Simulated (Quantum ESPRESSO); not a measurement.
# Band extrema and thermoelectric coefficients of K2Se, part 2 of 5

Wanted: the gap, valleys, effective masses and constant-relaxation-time transport of K2Se.

Quantum ESPRESSO 7.5; DFT LDA, scalar-relativistic, plane waves, GBRV ultrasoft pseudopotentials.

So far, gap on the ground-state mesh (eV): step 2 (a first look on a coarse mesh) 1.89.

## 3. Relaxation

Band edges move by tens of meV for each per cent of volume, so cell and ions are relaxed before anything is read from the bands.

The input, relax.in:

```
 &control
    calculation='vc-relax',
    prefix='x',
    outdir='./tmp',
    pseudo_dir='./pseudo',
    tprnfor=.true.,
    tstress=.true.,
    forc_conv_thr=2.0d-05,
    etot_conv_thr=1.0d-07,
    nstep=40,
 /
 &system
    ibrav=0,
    nat=3,
    ntyp=2,
    ecutwfc=40.0,
    ecutrho=240.0,
    occupations='fixed',
    nbnd=14,
 /
 &electrons
    conv_thr=1.0d-11,
    mixing_beta=0.7,
    electron_maxstep=100,
 /
 &ions
 /
 &cell
    press_conv_thr=0.1,
 /
ATOMIC_SPECIES
 K      39.0983  K.upf
 Se     78.9710  Se.upf
CELL_PARAMETERS angstrom
     0.000000000    3.838000000    3.838000000
     3.838000000    0.000000000    3.838000000
     3.838000000    3.838000000    0.000000000
ATOMIC_POSITIONS crystal
 K      0.250000000   0.250000000   0.250000000
 K      0.750000000   0.750000000   0.750000000
 Se     0.000000000   0.000000000   0.000000000
K_POINTS automatic
 6 6 6 0 0 0
```

Launch:

```sh
OMP_NUM_THREADS=1 mpirun -n 4 pw.x -nk 4 -in relax.in > relax.out
```

Output:

```text
[banner, memory and clock lines left out]
Program PWSCF v.7.5

     Message from routine setup:
     using ibrav=0 with symmetry is DISCOURAGED, use correct ibrav instead

     G-vector sticks info

     bravais-lattice index     =            0
     lattice parameter (alat)  =      10.2570  a.u.
     unit-cell volume          =     763.0298 (a.u.)^3
     number of atoms/cell      =            3
     number of atomic types    =            2
     number of electrons       =        24.00
     number of Kohn-Sham states=           14
     kinetic-energy cutoff     =      40.0000  Ry
     charge density cutoff     =     240.0000  Ry
     scf convergence threshold =      1.0E-11
     mixing beta               =       0.7000
     number of iterations used =            8  plain     mixing
     energy convergence thresh.=      1.0E-07
     force convergence thresh. =      2.0E-05
     press convergence thresh. =      1.0E-01
     Exchange-correlation= SLA  PZ   NOGX NOGC
                           (   1   1   0   0   0   0   0)
     nstep                     =           40

     celldm(1)=  10.256964  celldm(2)=   0.000000  celldm(3)=   0.000000
     celldm(4)=   0.000000  celldm(5)=   0.000000  celldm(6)=   0.000000

     crystal axes: (cart. coord. in units of alat)
               a(1) = (   0.000000   0.707107   0.707107 )
               a(2) = (   0.707107   0.000000   0.707107 )
               a(3) = (   0.707107   0.707107   0.000000 )

     reciprocal axes: (cart. coord. in units 2 pi/alat)
               b(1) = ( -0.707107  0.707107  0.707107 )
               b(2) = (  0.707107 -0.707107  0.707107 )
               b(3) = (  0.707107  0.707107 -0.707107 )

     PseudoPot. # 1 for K  read from file:
     ./pseudo/K.upf
     Pseudo is Ultrasoft + core correction, Zval =  9.0
     Using radial grid of  841 points,  6 beta functions with:
                l(1) =   0
                l(2) =   0
                l(3) =   1
                l(4) =   1
                l(5) =   2
                l(6) =   2
     Q(r) pseudized with  6 coefficients,  rinner =    1.500   1.500   1.500
                                                       1.500   1.500

     PseudoPot. # 2 for Se read from file:
     ./pseudo/Se.upf
     Pseudo is Ultrasoft + core correction, Zval =  6.0
     Using radial grid of  877 points,  6 beta functions with:
                l(1) =   0
                l(2) =   0
                l(3) =   1
                l(4) =   1
                l(5) =   2
                l(6) =   2
     Q(r) pseudized with  8 coefficients,  rinner =    1.300   1.300   1.300
                                                       1.300   1.300

     atomic species   valence    mass     pseudopotential
     K                 9.00    39.09830     K ( 1.00)
     Se                6.00    78.97100     Se( 1.00)

     48 Sym. Ops., with inversion, found

   Cartesian axes

     site n.     atom                  positions (alat units)
         1        K      tau(   1) = (   0.3535534   0.3535534   0.3535534  )
         2        K      tau(   2) = (   1.0606602   1.0606602   1.0606602  )
         3        Se     tau(   3) = (   0.0000000   0.0000000   0.0000000  )

     number of k points=    16
                       cart. coord. in units 2pi/alat
        k(    1) = (   0.0000000   0.0000000   0.0000000), wk =   0.0092593
        k(    2) = (   0.1178511   0.1178511  -0.1178511), wk =   0.0740741
        k(    3) = (   0.2357023   0.2357023  -0.2357023), wk =   0.0740741
        k(    4) = (  -0.3535534  -0.3535534   0.3535534), wk =   0.0370370
        k(    5) = (   0.2357023   0.0000000  -0.0000000), wk =   0.0555556
        k(    6) = (   0.3535534   0.1178511  -0.1178511), wk =   0.2222222
        k(    7) = (  -0.2357023  -0.4714045   0.4714045), wk =   0.2222222
        k(    8) = (  -0.1178511  -0.3535534   0.3535534), wk =   0.2222222
        k(    9) = (   0.0000000  -0.2357023   0.2357023), wk =   0.1111111
        k(   10) = (   0.4714045   0.0000000  -0.0000000), wk =   0.0555556
        k(   11) = (  -0.1178511  -0.5892557   0.5892557), wk =   0.2222222
        k(   12) = (  -0.0000000  -0.4714045   0.4714045), wk =   0.1111111
        k(   13) = (  -0.7071068   0.0000000   0.0000000), wk =   0.0277778
        k(   14) = (  -0.2357023  -0.4714045   0.7071068), wk =   0.2222222
        k(   15) = (  -0.1178511  -0.3535534   0.5892557), wk =   0.2222222
        k(   16) = (  -0.7071068   0.2357023   0.0000000), wk =   0.1111111

     Dense  grid:    47831 G-vectors     FFT dimensions: (  54,  54,  54)

     Smooth grid:    26229 G-vectors     FFT dimensions: (  45,  45,  45)

     Initial potential from superposition of free atoms

     starting charge      22.9944, renormalised to      24.0000
     Starting wfcs are   20 randomized atomic wfcs

     per-process dynamical memory:    71.6 Mb

     Self-consistent Calculation

     iteration #  1     ecut=    40.00 Ry     beta= 0.70
     Davidson diagonalization with overlap
     ethr =  1.00E-02,  avg # of iterations =  2.9

     total energy              =    -157.12514958 Ry
     estimated scf accuracy    <       0.46092418 Ry

     iteration #  2     ecut=    40.00 Ry     beta= 0.70
     Davidson diagonalization with overlap
     ethr =  1.92E-03,  avg # of iterations =  4.8

     total energy              =    -157.29049724 Ry
     estimated scf accuracy    <       0.28481695 Ry

     iteration #  3     ecut=    40.00 Ry     beta= 0.70
     Davidson diagonalization with overlap
     ethr =  1.19E-03,  avg # of iterations =  3.2

     total energy              =    -157.34633352 Ry
     estimated scf accuracy    <       0.00634766 Ry

     iteration #  4     ecut=    40.00 Ry     beta= 0.70
     Davidson diagonalization with overlap
     c_bands:  1 eigenvalues not converged
     ethr =  2.64E-05,  avg # of iterations = 12.9

     total energy              =    -157.35727446 Ry
     estimated scf accuracy    <       0.00395033 Ry

     iteration #  5     ecut=    40.00 Ry     beta= 0.70
     Davidson diagonalization with overlap
     ethr =  1.65E-05,  avg # of iterations =  4.2

     total energy              =    -157.35870215 Ry
     estimated scf accuracy    <       0.00128572 Ry

     iteration #  6     ecut=    40.00 Ry     beta= 0.70
     Davidson diagonalization with overlap
     ethr =  5.36E-06,  avg # of iterations =  3.8

     total energy              =    -157.35872598 Ry
     estimated scf accuracy    <       0.00021342 Ry

     iteration #  7     ecut=    40.00 Ry     beta= 0.70
     Davidson diagonalization with overlap
     ethr =  8.89E-07,  avg # of iterations =  6.0

[...]
1.500   1.500

     PseudoPot. # 2 for Se read from file:
     ./pseudo/Se.upf
     Pseudo is Ultrasoft + core correction, Zval =  6.0
     Using radial grid of  877 points,  6 beta functions with:
                l(1) =   0
                l(2) =   0
                l(3) =   1
                l(4) =   1
                l(5) =   2
                l(6) =   2
     Q(r) pseudized with  8 coefficients,  rinner =    1.300   1.300   1.300
                                                       1.300   1.300

     atomic species   valence    mass     pseudopotential
     K                 9.00    39.09830     K ( 1.00)
     Se                6.00    78.97100     Se( 1.00)

     48 Sym. Ops., with inversion, found

   Cartesian axes

     site n.     atom                  positions (alat units)
         1        K      tau(   1) = (   0.3411543   0.3411543   0.3411543  )
         2        K      tau(   2) = (   1.0234628   1.0234628   1.0234628  )
         3        Se     tau(   3) = (  -0.0000000   0.0000000  -0.0000000  )

     number of k points=    16
                       cart. coord. in units 2pi/alat
[...]
k(    9) = (   0.0000000  -0.2442688   0.2442688), wk =   0.1111111
        k(   10) = (   0.4885375  -0.0000000   0.0000000), wk =   0.0555556
        k(   11) = (  -0.1221344  -0.6106719   0.6106719), wk =   0.2222222
        k(   12) = (  -0.0000000  -0.4885375   0.4885375), wk =   0.1111111
        k(   13) = (  -0.7328063  -0.0000000   0.0000000), wk =   0.0277778
        k(   14) = (  -0.2442688  -0.4885375   0.7328063), wk =   0.2222222
        k(   15) = (  -0.1221344  -0.3664031   0.6106719), wk =   0.2222222
        k(   16) = (  -0.7328063   0.2442688   0.0000000), wk =   0.1111111

     Dense  grid:    43143 G-vectors     FFT dimensions: (  50,  50,  50)

     Smooth grid:    23409 G-vectors     FFT dimensions: (  40,  40,  40)

     Initial potential from superposition of free atoms

     starting charge      22.9944, renormalised to      24.0000
     Starting wfcs are   20 randomized atomic wfcs

     per-process dynamical memory:    67.3 Mb

     Self-consistent Calculation

[...]
c_bands:  3 eigenvalues not converged
     c_bands:  3 eigenvalues not converged
     c_bands:  1 eigenvalues not converged
     c_bands:  1 eigenvalues not converged
[...]
c_bands:  1 eigenvalues not converged
[...]
total energy              =    -157.36225845 Ry
[...]
iteration # 14     ecut=    40.00 Ry     beta= 0.70
     Davidson diagonalization with overlap
     ethr =  9.44E-13,  avg # of iterations =  1.3

     total energy              =    -157.36225845 Ry
     estimated scf accuracy    <          1.1E-10 Ry

     iteration # 15     ecut=    40.00 Ry     beta= 0.70
     Davidson diagonalization with overlap
     ethr =  4.47E-13,  avg # of iterations =  1.2

     total energy              =    -157.36225845 Ry
     estimated scf accuracy    <          7.8E-11 Ry

     iteration # 16     ecut=    40.00 Ry     beta= 0.70
     Davidson diagonalization with overlap
     ethr =  3.27E-13,  avg # of iterations =  4.9

     total energy              =    -157.36225845 Ry
     estimated scf accuracy    <          3.7E-12 Ry

     iteration # 17     ecut=    40.00 Ry     beta= 0.70
     Davidson diagonalization with overlap
     ethr =  1.00E-13,  avg # of iterations =  6.1

     total energy              =    -157.36225845 Ry
     estimated scf accuracy    <          1.0E-12 Ry

     iteration # 18     ecut=    40.00 Ry     beta= 0.70
     Davidson diagonalization with overlap
     ethr =  1.00E-13,  avg # of iterations =  1.9

     total energy              =    -157.36225845 Ry
     estimated scf accuracy    <          7.0E-13 Ry

     iteration # 19     ecut=    40.00 Ry     beta= 0.70
     Davidson diagonalization with overlap
     ethr =  1.00E-13,  avg # of iterations =  1.0

     total energy              =    -157.36225845 Ry
     estimated scf accuracy    <          2.0E-13 Ry

     iteration # 20     ecut=    40.00 Ry     beta= 0.70
     Davidson diagonalization with overlap
     ethr =  1.00E-13,  avg # of iterations =  1.0

     total energy              =    -157.36225845 Ry
     estimated scf accuracy    <          1.6E-13 Ry

     iteration # 21     ecut=    40.00 Ry     beta= 0.70
     Davidson diagonalization with overlap
     ethr =  1.00E-13,  avg # of iterations =  1.0

     End of self-consistent calculation

          k = 0.0000 0.0000 0.0000 (  2891 PWs)   bands (ev):

[...]
k = 0.1221 0.1221-0.1221 (  2911 PWs)   bands (ev):

[...]
k = 0.2443 0.2443-0.2443 (  2929 PWs)   bands (ev):

[...]
k =-0.3664-0.3664 0.3664 (  2914 PWs)   bands (ev):

[...]
k = 0.2443-0.0000 0.0000 (  2910 PWs)   bands (ev):

[...]
k = 0.3664 0.1221-0.1221 (  2933 PWs)   bands (ev):

[...]
k =-0.2443-0.4885 0.4885 (  2937 PWs)   bands (ev):

[...]
k =-0.1221-0.3664 0.3664 (  2922 PWs)   bands (ev):

[...]
k = 0.0000-0.2443 0.2443 (  2918 PWs)   bands (ev):

   -26.0648 -26.0046  -9.9411  -9.8307  -9.8139  -9.7901  -9.7135  -9.6089
[...]
k = 0.4885-0.0000 0.0000 (  2918 PWs)   bands (ev):

   -26.0566 -26.0115 -10.0488  -9.9409  -9.9409  -9.6396  -9.5982  -9.5982
[...]
k =-0.1221-0.6107 0.6107 (  2927 PWs)   bands (ev):

   -26.0467 -26.0207 -10.1266  -9.9410  -9.9329  -9.6184  -9.6115  -9.5819
[...]
k =-0.0000-0.4885 0.4885 (  2936 PWs)   bands (ev):

   -26.0338 -26.0337 -10.1105  -9.9154  -9.8787  -9.6818  -9.6641  -9.5717
    -7.1207   2.1924   2.3306   2.7086   6.3598   7.9847

          k =-0.7328-0.0000 0.0000 (  2954 PWs)   bands (ev):

   -26.0486 -26.0186 -10.1695  -9.9597  -9.9597  -9.5880  -9.5880  -9.5546
    -7.1096   1.8089   2.7446   2.7446   5.9177   7.6571

          k =-0.2443-0.4885 0.7328 (  2938 PWs)   bands (ev):

   -26.0490 -26.0190 -10.0557  -9.9411  -9.8543  -9.7022  -9.6506  -9.5894
    -7.1571   2.0308   2.5203   2.6809   6.4746   8.0372

          k =-0.1221-0.3664 0.6107 (  2944 PWs)   bands (ev):

   -26.0338 -26.0338 -10.1048  -9.9598  -9.7827  -9.7791  -9.6007  -9.5959
    -7.1207   2.1777   2.3465   2.7083   6.3592   8.1805

          k =-0.7328 0.2443 0.0000 (  2934 PWs)   bands (ev):

   -26.0411 -26.0261 -10.1506  -9.9806  -9.8693  -9.6843  -9.5798  -9.5622
    -7.1068   2.0283   2.4927   2.7287   6.0894   7.9699

     highest occupied, lowest unoccupied level (ev):     2.7446    4.8546

!    total energy              =    -157.36225845 Ry
     estimated scf accuracy    <          2.8E-14 Ry

     The total energy is the sum of the following terms:
     one-electron contribution =     -53.34740941 Ry
     hartree contribution      =      33.04160271 Ry
     xc contribution           =     -47.21055786 Ry
     ewald contribution        =     -89.84589389 Ry

     convergence has been achieved in  21 iterations

     Forces acting on atoms (cartesian axes, Ry/au):

     atom    1 type  1   force =     0.00000000   -0.00000000   -0.00000000
     atom    2 type  1   force =    -0.00000000    0.00000000    0.00000000
     atom    3 type  2   force =     0.00000000   -0.00000000    0.00000000

     Total force =     0.000000     Total SCF correction =     0.000000

     Computing stress (Cartesian axis) and pressure

          total   stress  (Ry/bohr**3)                   (kbar)     P=       -4.02
  -0.00002733   0.00000000   0.00000000           -4.02        0.00        0.00
   0.00000000  -0.00002733   0.00000000            0.00       -4.02        0.00
   0.00000000  -0.00000000  -0.00002733            0.00       -0.00       -4.02

     XML data file, charge density, pseudopotentials, collected wavefunctions
```

Run time: 70 s. Hardware: 4 MPI ranks of Arm Neoverse V2, shared host; peak memory 0.12 GiB; 4.6 min of CPU time.

Step by step:

```tsv
step	energy less that of the first step (eV)	largest force (eV/Å)	volume (Å³)
1	0.0000	0.0000	113.07
2	-0.0169	0.0000	111.79
3	-0.0389	0.0000	109.89
4	-0.0646	0.0000	107.09
5	-0.0845	0.0000	102.97
6	-0.0858	0.0000	101.49
7	-0.0859	0.0000	101.59
8	-0.0859	0.0000	101.59
9	-0.0459	0.0000	101.59
```

```tsv
conventional cell, symmetrised	before	after	change
a (Å)	7.676	7.407	-3.5 %
b (Å)	7.676	7.407	-3.5 %
c (Å)	7.676	7.407	-3.5 %
volume (Å³/atom)	37.69	33.86	-10.2 %
```

The relaxed structure:

```
K Se
1.0
     0.00000    3.70340    3.70340
     3.70340    0.00000    3.70340
     3.70340    3.70340    0.00000
K Se
2 1
Direct
  0.25000 0.25000 0.25000
  0.75000 0.75000 0.75000
  0.00000 0.00000 0.00000
```

This step gave:

- free energy: -2141.0226 eV
- energy per atom: -713.6742 eV
- volume per atom: 33.86 Å³
- pressure: -0.4020 GPa
- gap on the ground-state mesh: 2.110 eV

The cell shrank by 10.2 % in volume.

(Continued in part 3 of 5.)

[Launcher and loader lines and one remark on files are left out of these logs.]

[Logs are printed without paths, hosts, clocks, repeated set-up lines and the standing remarks that a program may print on its own settings, such as how far it seeks lower states.]

[Hosts, paths, dates, database ids (printed as entryN), source tags and the programs' standing remarks are cut or masked in the printed files.]
